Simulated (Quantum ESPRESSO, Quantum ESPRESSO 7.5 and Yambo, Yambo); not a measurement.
# Mg2Si (Fm-3m): G0W0 on several meshes in Yambo

Wanted: mesh dependence of G0W0 for Mg2Si (Fm-3m).

Method: PBE and many-body steps on it, plane waves, in Quantum ESPRESSO 7.5 and Yambo 5.3.0.

Most raw output is cut from this account.

## 1. The starting structure

Symmetry: Fm-3m, No. 225, cubic system. Conventional cell: a = 6.350 Å, b = 6.350 Å, c = 6.350 Å, α = 90.00°, β = 90.00°, γ = 90.00°. Mg has 4 Si at 2.75 Å nearest. Nearest to Si lie 8 Mg at 2.75 Å. Farther neighbours are not listed.

The cell and positions come from the Crystallography Open Database and are kept as given unless a step says otherwise.

## 2. Empty states on the mesh, 4×4×4 mesh, 586 bands

This step: Quantum ESPRESSO 7.5; DFT, PBE, plane waves, norm-conserving pseudopotentials.

The sums over transitions need many empty states on a uniform mesh; this step solves for them.

Contents of pw.in:

```
&control
  calculation = 'nscf'
  prefix = 'x'
  outdir = 'o'
  pseudo_dir = 'pseudo'
/
&system
  ibrav = 0
  nat = 3
  ntyp = 2
  ecutwfc = 76.0
  nbnd = 586
  force_symmorphic = .true.
/
&electrons
  conv_thr = 1e-9
  electron_maxstep = 80
  diago_full_acc = .true.
  diago_thr_init = 5e-6
/
ATOMIC_SPECIES
  Mg 24.305 Mg.upf
  Si 28.085 Si.upf
CELL_PARAMETERS angstrom
  -0.0000000000 3.1750000000 3.1750000000
  3.1750000000 -0.0000000000 3.1750000000
  3.1750000000 3.1750000000 -0.0000000000
ATOMIC_POSITIONS crystal
  Mg 0.2500000000 0.2500000000 0.2500000000
  Mg 0.7500000000 0.7500000000 0.7500000000
  Si 0.0000000000 0.0000000000 0.0000000000
K_POINTS automatic
  4 4 4 0 0 0
```

On the command line:

```sh
> OMP_NUM_THREADS=1 mpirun -n 4 pw.x -nk 4 -in pw.in > pw.out
```

The job ended after 1.7 min (4 MPI ranks of Arm Neoverse V2, shared host; peak memory 1.3 GiB; 6.8 min of CPU time).

This step gave:

- gap: 0.2027 eV
- k of the valence top: 0, 0, 0
- k of the conduction bottom: 0, -0.5, -0.5
- least direct gap: 1.861 eV
- k points computed: 8
- lowest point of the top converged band, above the valence top: 236.3109 eV

On this mesh the gap is 0.203 eV.

The density comes from a self-consistent run that is not shown.

## 3. Conversion and set-up

This step: Yambo 5.3.0; conversion and set-up on PBE, plane waves, norm-conserving pseudopotentials.

The states are converted to the many-body program's format and the q mesh is built.

On the command line:

```sh
> (cd o/x.save; p2y > p2y.log; mv SAVE ../..); yambo > setup.log
```

## 4. 4×4×4

G0W0 replaces the xc potential by the self-energy, built once from these orbitals. Only a window of levels is corrected, while the sums run over the empty bands that the input names.

This step: G0W0 on PBE, plane waves, norm-conserving pseudopotentials.

Contents of gw2.in:

```
HF_and_locXC
gw0
dyson
ppa
em1d
rim_cut
RandQpts= 1000000
RandGvec= 1 RL
EXXRLvcs= 76 Ry
VXCRLvcs= 304 Ry
Chimod= "HARTREE"
% BndsRnXp
 1 | 246 |
%
NGsBlkXp= 16 Ry
% LongDrXp
 1 | 1 | 1 |
%
% GbndRnge
 1 | 246 |
%
DysSolver= "n"
ExtendOut
PPAPntXp= 27.21138 eV
% QPkrange
 1 | 1 | 11 | 14 |
 7 | 7 | 11 | 14 |
%
```

On the command line:

```sh
> OMP_NUM_THREADS=1 mpirun -n 4 yambo -F gw2.in -J gw2 -C gw2 > gw2.log
```

This step gave:

```
G0W0 gap on the points computed              : 0.6682 eV
starting gap on the mesh                     : 0.2027 eV
k of the valence top                         : 0, 0, 0
k of the conduction bottom                   : 0, -0.5, -0.5
least direct G0W0 gap on the computed points : 2.363 eV
Z at the valence top                         : 0.7609
Z at the conduction bottom                   : 0.7825
```

The gap on the mesh goes from 0.20 eV to 0.67 eV, a correction of +0.47 eV.

## 5. Empty states on the mesh, 2×2×2 mesh, 246 bands

This step: Quantum ESPRESSO 7.5; DFT, PBE, plane waves, norm-conserving pseudopotentials.

Edit pw.in of step 2 so:

```diff
@@ -11,3 +11,3 @@
   ecutwfc = 76.0
-  nbnd = 586
+  nbnd = 246
   force_symmorphic = .true.
@@ -32,2 +32,2 @@
 K_POINTS automatic
-  4 4 4 0 0 0
+  2 2 2 0 0 0
```

On the command line:

```sh
> OMP_NUM_THREADS=1 mpirun -n 4 pw.x -nk 4 -in pw.in > pw.out
```

The job ended after 11 s (4 MPI ranks; peak memory 0.51 GiB; 44 s of CPU time).

Numbers from this step:

| Item | Value |
| --- | --- |
| gap | 0.2027 eV |
| k of the valence top | 0, 0, 0 |
| k of the conduction bottom | 0, -0.5, -0.5 |
| least direct gap | 1.861 eV |
| k points computed | 3 |
| lowest point of the top converged band, above the valence top | 125.2085 eV |

On this mesh the gap is 0.203 eV.

## 6. Conversion and set-up

This step: Yambo 5.3.0; conversion and set-up on PBE, plane waves, norm-conserving pseudopotentials.

On the command line:

```sh
> (cd o/x.save; p2y > p2y.log; mv SAVE ../..); yambo > setup.log
```

## 7. 2×2×2

This step: G0W0 on PBE, plane waves, norm-conserving pseudopotentials.

gw11.in, as its differences from gw2.in of step 4:

```diff
@@ -26,3 +26,3 @@
  1 | 1 | 11 | 14 |
- 7 | 7 | 11 | 14 |
+ 3 | 3 | 11 | 14 |
 %
```

On the command line:

```sh
> OMP_NUM_THREADS=1 mpirun -n 4 yambo -F gw11.in -J gw11 -C gw11 > gw11.log
```

Numbers from this step:

| Property | Result |
| --- | --- |
| G0W0 gap on the points computed | 0.7819 eV |
| starting gap on the mesh | 0.2027 eV |
| k of the valence top | 0, 0, 0 |
| k of the conduction bottom | 0, -0.5, -0.5 |
| least direct G0W0 gap on the computed points | 2.544 eV |
| Z at the valence top | 0.7768 |
| Z at the conduction bottom | 0.8043 |

Against G0W0 in Yambo (4×4×4 mesh, 246 bands, screening to 217.7 eV, Godby-Needs plasmon pole), the gap moves by +0.114 eV.

## 8. Side by side

| run | mesh | bands | screening cutoff (eV) | DFT gap (eV) | gap on the mesh (eV) | direct (eV) |
| --- | --- | --- | --- | --- | --- | --- |
| 4×4×4 | 4×4×4 | 246 | 217.7 | 0.203 | 0.668 | 2.363 |
| 2×2×2 | 2×2×2 | 246 | 217.7 | 0.203 | 0.782 | 2.544 |

## 9. Outcome

- 4×4×4: 0.668 eV
- 2×2×2: 0.782 eV
- known limits: not at the basis limit; coarse k mesh

In words: 2×2×2: +0.114 eV against 4×4×4. Bands and cutoff are finite, so the gap is not at the basis limit. The miss can reach some tenths of an eV and take either sign; the mesh is an error of its own. In the G0W0 runs levels were corrected at 2 k points alone, so a gap called «on the mesh» is the least over those, and an edge elsewhere would be missed. The 4×4×4 mesh is coarse for this cell, which bears on the long-range parts of exchange and screening. Mesh or cutoff lie under what a gap needs, so these runs test behaviour and cost; their gaps are not to be quoted.

[Paths, hosts, dates, memory and timing lines, banners, echoed tables and standing remarks are left out of the program output.]

[Logs are printed without paths, hosts, clocks, repeated set-up lines and the standing remarks that a program may print on its own settings, such as how far it seeks lower states.]

[Runs of the session that timed out or met a known fault of the program may be left out.]

[Hosts, paths, dates, database ids (printed as entryN), source tags and the programs' standing remarks are cut or masked in the printed files.]
